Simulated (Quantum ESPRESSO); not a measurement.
# How cutoff, mesh and threshold together moves the magnetism of MnPd, part 2 of 2

Wanted: the cheapest choice of cutoff, mesh and threshold together that holds the magnetic results of MnPd.

Quantum ESPRESSO 7.5; PBEsol; plane waves with GBRV 1.5 PBEsol potentials, no spin-orbit coupling (settings of the first rung).

So far, largest spin moment in the atom's sphere (μB): step 2 (rung 1, start ferro +) 3.87; step 4 (rung 2, start ferro +) 3.86; step 5 (rung 2, start antiferro q=(0,1/2,0) +-) 3.82; step 6 (rung 3, start ferro +) 3.86; step 7 (rung 3, start antiferro q=(0,1/2,0) +-) 3.83.

### 8. Rung 4, start ferro +

The input, pw.in:

```
&CONTROL
  calculation = 'scf'
  prefix = 'pwscf'
  outdir = './tmp'
  pseudo_dir = './pseudo'
  disk_io = 'nowf'
/
&SYSTEM
  ibrav = 0
  nat = 2
  ntyp = 2
  ecutwfc = 52
  ecutrho = 364
  nbnd = 24
  occupations = 'smearing'
  smearing = 'fd'
  degauss = 0.00999582
  nspin = 2
  starting_magnetization(1) = 0.2333
  starting_magnetization(2) = 0
/
&ELECTRONS
  conv_thr = 2d-10
  electron_maxstep = 150
  mixing_beta = 0.3
/
ATOMIC_SPECIES
Mn     54.9380 mn_pbesol_v1.5.uspp.F.UPF
Pd    106.4200 pd_pbesol_v1.4.uspp.F.UPF
CELL_PARAMETERS bohr
   5.4367420605    0.0000000000    0.0000000000
   0.0000000000    5.4367420605    0.0000000000
   0.0000000000    0.0000000000    6.7746681568
ATOMIC_POSITIONS crystal
Mn      0.0000000000    0.0000000000    0.0000000000
Pd      0.5000000000    0.5000000000    0.5000000000
K_POINTS automatic
12 12 12 0 0 0
```

On the command line:

```console
$ OMP_NUM_THREADS=1 mpirun -n 2 pw.x -nk 2 -in pw.in > pw.out
```

Log:

```text
     [... lines left out ...]
Program PWSCF v.7.5 starts
     [... lines left out ...]
     number of atoms/cell      =            2
     [... lines left out ...]
     number of electrons       =        31.00
     number of Kohn-Sham states=           24
     kinetic-energy cutoff     =      52.0000  Ry
     charge density cutoff     =     364.0000  Ry
     scf convergence threshold =      2.0E-10
     [... lines left out ...]
     16 Sym. Ops., with inversion, found
     [... lines left out ...]
     number of k points=   196  Fermi-Dirac smearing, width (Ry)=  0.0100
     [... lines left out ...]
     iteration # 15     ecut=    52.00 Ry     beta= 0.30
     [... lines left out ...]
     Magnetic moment per site  (integrated on atomic sphere of radius R)
     atom   1 (R=0.389)  charge= 13.5419  magn=  3.8696
     atom   2 (R=0.389)  charge= 14.3827  magn=  0.3527
     [... lines left out ...]
     the Fermi energy is    16.6978 ev
!    total energy              =    -409.73461083 Ry
     estimated scf accuracy    <          6.2E-12 Ry
     smearing contrib. (-TS)   =      -0.00467796 Ry
     [... lines left out ...]
     total magnetization       =     4.35 Bohr mag/cell
     absolute magnetization    =     4.42 Bohr mag/cell
     convergence has been achieved in  15 iterations
```

Wall time 52 s (2 MPI ranks of Intel Xeon 6975P-C (Granite Rapids), shared host); peak memory 0.39 GiB; 1.7 min of CPU time.

Numbers from this step:

```yaml
magnetization: 4.347 μB
final_state: ferromagnetic
largest_moment: 3.870 μB
```

### 9. Rung 4, start antiferro q=(0,1/2,0) +-

The input, pw.in:

```
&CONTROL
  calculation = 'scf'
  prefix = 'pwscf'
  outdir = './tmp'
  pseudo_dir = './pseudo'
  disk_io = 'nowf'
/
&SYSTEM
  ibrav = 0
  nat = 4
  ntyp = 3
  ecutwfc = 52
  ecutrho = 364
  nbnd = 41
  occupations = 'smearing'
  smearing = 'fd'
  degauss = 0.00999582
  nspin = 2
  starting_magnetization(1) = 0.2333
  starting_magnetization(2) = -0.2333
  starting_magnetization(3) = 0
/
&ELECTRONS
  conv_thr = 4d-10
  electron_maxstep = 150
  mixing_beta = 0.3
/
ATOMIC_SPECIES
Mn1    54.9380 mn_pbesol_v1.5.uspp.F.UPF
Mn2    54.9380 mn_pbesol_v1.5.uspp.F.UPF
Pd    106.4200 pd_pbesol_v1.4.uspp.F.UPF
CELL_PARAMETERS bohr
   5.4367420605    0.0000000000    0.0000000000
   0.0000000000   10.8734841211    0.0000000000
   0.0000000000    0.0000000000    6.7746681568
ATOMIC_POSITIONS crystal
Mn1     0.0000000000    0.0000000000    0.0000000000
Mn2     0.0000000000    0.5000000000    0.0000000000
Pd      0.5000000000    0.2500000000    0.5000000000
Pd      0.5000000000    0.7500000000    0.5000000000
K_POINTS automatic
12 6 12 0 0 0
```

Log:

```text
     [... lines left out ...]
Program PWSCF v.7.5 starts
     [... lines left out ...]
     number of atoms/cell      =            4
     [... lines left out ...]
     number of electrons       =        62.00
     number of Kohn-Sham states=           41
     kinetic-energy cutoff     =      52.0000  Ry
     charge density cutoff     =     364.0000  Ry
     scf convergence threshold =      4.0E-10
     [... lines left out ...]
      8 Sym. Ops., with inversion, found
     [... lines left out ...]
     number of k points=   196  Fermi-Dirac smearing, width (Ry)=  0.0100
     [... lines left out ...]
     iteration # 15     ecut=    52.00 Ry     beta= 0.30
     [... lines left out ...]
     Magnetic moment per site  (integrated on atomic sphere of radius R)
     atom   1 (R=0.389)  charge= 13.5401  magn=  3.8288
     atom   2 (R=0.389)  charge= 13.5401  magn= -3.8288
     atom   3 (R=0.389)  charge= 14.3799  magn=  0.0000
     atom   4 (R=0.389)  charge= 14.3799  magn=  0.0000
     [... lines left out ...]
     the Fermi energy is    16.6606 ev
!    total energy              =    -819.48710374 Ry
     estimated scf accuracy    <          3.2E-10 Ry
     smearing contrib. (-TS)   =      -0.00821183 Ry
     [... lines left out ...]
     total magnetization       =    -0.00 Bohr mag/cell
     absolute magnetization    =     8.21 Bohr mag/cell
     convergence has been achieved in  15 iterations
```

Elapsed: 3.5 min, on 2 MPI ranks; peak memory 0.94 GiB; 7 min of CPU time.

Read from the output:

| Item | Value |
| --- | --- |
| magnetization | 0 μB |
| final state | antiferromagnetic |
| largest moment | 3.829 μB |

### 10. A faulty input

One input was spoiled on purpose, to see how the program answers.

The input, pw.in:

```
&CONTROL
  calculation = 'scf'
  prefix = 'pwscf'
  outdir = './tmp'
  pseudo_dir = './pseudo'
  disk_io = 'nowf'
/
&SYSTEM
  ibrav = 0
  nat = 2
  ntyp = 2
  ecutwfc = 40
  ecutrho = 280
  nbnd = 24
  occupations = 'fixed'
  nspin = 2
  starting_magnetization(1) = 0.2333
  starting_magnetization(2) = 0
/
&ELECTRONS
  conv_thr = 4d-09
  electron_maxstep = 100
  mixing_beta = 0.3
/
ATOMIC_SPECIES
Mn     54.9380 mn_pbesol_v1.5.uspp.F.UPF
Pd    106.4200 pd_pbesol_v1.4.uspp.F.UPF
CELL_PARAMETERS angstrom
   2.8770000000    0.0000000000    0.0000000000
   0.0000000000    2.8770000000    0.0000000000
   0.0000000000    0.0000000000    3.5850000000
ATOMIC_POSITIONS crystal
Mn      0.0000000000    0.0000000000    0.0000000000
Pd      0.5000000000    0.5000000000    0.5000000000
K_POINTS automatic
12 12 12 0 0 0
```

Log:

```text
     [... lines left out ...]
Program PWSCF v.7.5 starts
     Error in routine iosys (1):
     fixed occupations and lsda need tot_magnetization
 %%%%%%%%%%%%%%%%%%%%%%%%%%%%%%%%%%%%%%%%%%%%%%%%%%%%%%%%%%%%%%%%%%%%%%%%%%%%%%
     stopping ...
```

Wall time 0.9 s (2 MPI ranks); peak memory 0.05 GiB.

The program refused the input before any cycle.

The program's message: “iosys (1): fixed occupations and lsda need tot_magnetization”

The fault put into the input: fixed occupations for a magnet without a total moment.

### 11. The rungs together

Ladder, by row:

| rung | cutoff (eV) | mesh | state from the first start | state from the second start | second less first (meV a seeded atom) | moment, first (μB) | moment, second (μB) | CPU time (s) |
| --- | --- | --- | --- | --- | --- | --- | --- | --- |
| 1 | 299 | 4x4x4 | ferromagnetic | antiferromagnetic | -114.2 | 3.873 | 3.845 | 23.62 |
| 2 | 408 | 6x6x6 | ferromagnetic | antiferromagnetic | -134.2 | 3.859 | 3.818 | 42.64 |
| 3 | 544 | 10x10x10 | ferromagnetic | antiferromagnetic | -120.8 | 3.863 | 3.827 | 279.4 |
| 4 | 707 | 12x12x12 | ferromagnetic | antiferromagnetic | -121.6 | 3.87 | 3.829 | 523.8 |

### 12. Outcome

```yaml
range_of_the_largest_moment_first_start: 3.86 to 3.87 μB; second start 3.82 to 3.85 μB
range_of_cpu_time: 24 s to 8.7 min
range_of_the_energy_difference: -134 to -114 meV a seeded atom
first_rung_that_agrees_with_the_last_margins_below: 3
```

**Reading.** From rung 3 on the states are those of the last rung, the moments stay within 0.05 μB of it and the difference within 6.1 meV; rung 3 took 53 % of its CPU time. Energies are free energies at an electronic temperature of 1580 K, which lowers moments and differences where the moments are itinerant.

[Logs and program files are shortened in this print: banners, set-up blocks, solver, clock and traceback lines can be left out without a mark of their own.]

[Logs are printed without paths, hosts, clocks, repeated set-up lines and the standing remarks that a program may print on its own settings, such as how far it seeks lower states.]

[Hosts, paths, dates, database ids (printed as entryN), source tags and the programs' standing remarks are cut or masked in the printed files.]

[Where a cell is said to come from a database of computed structures, the database is the Materials Project.]
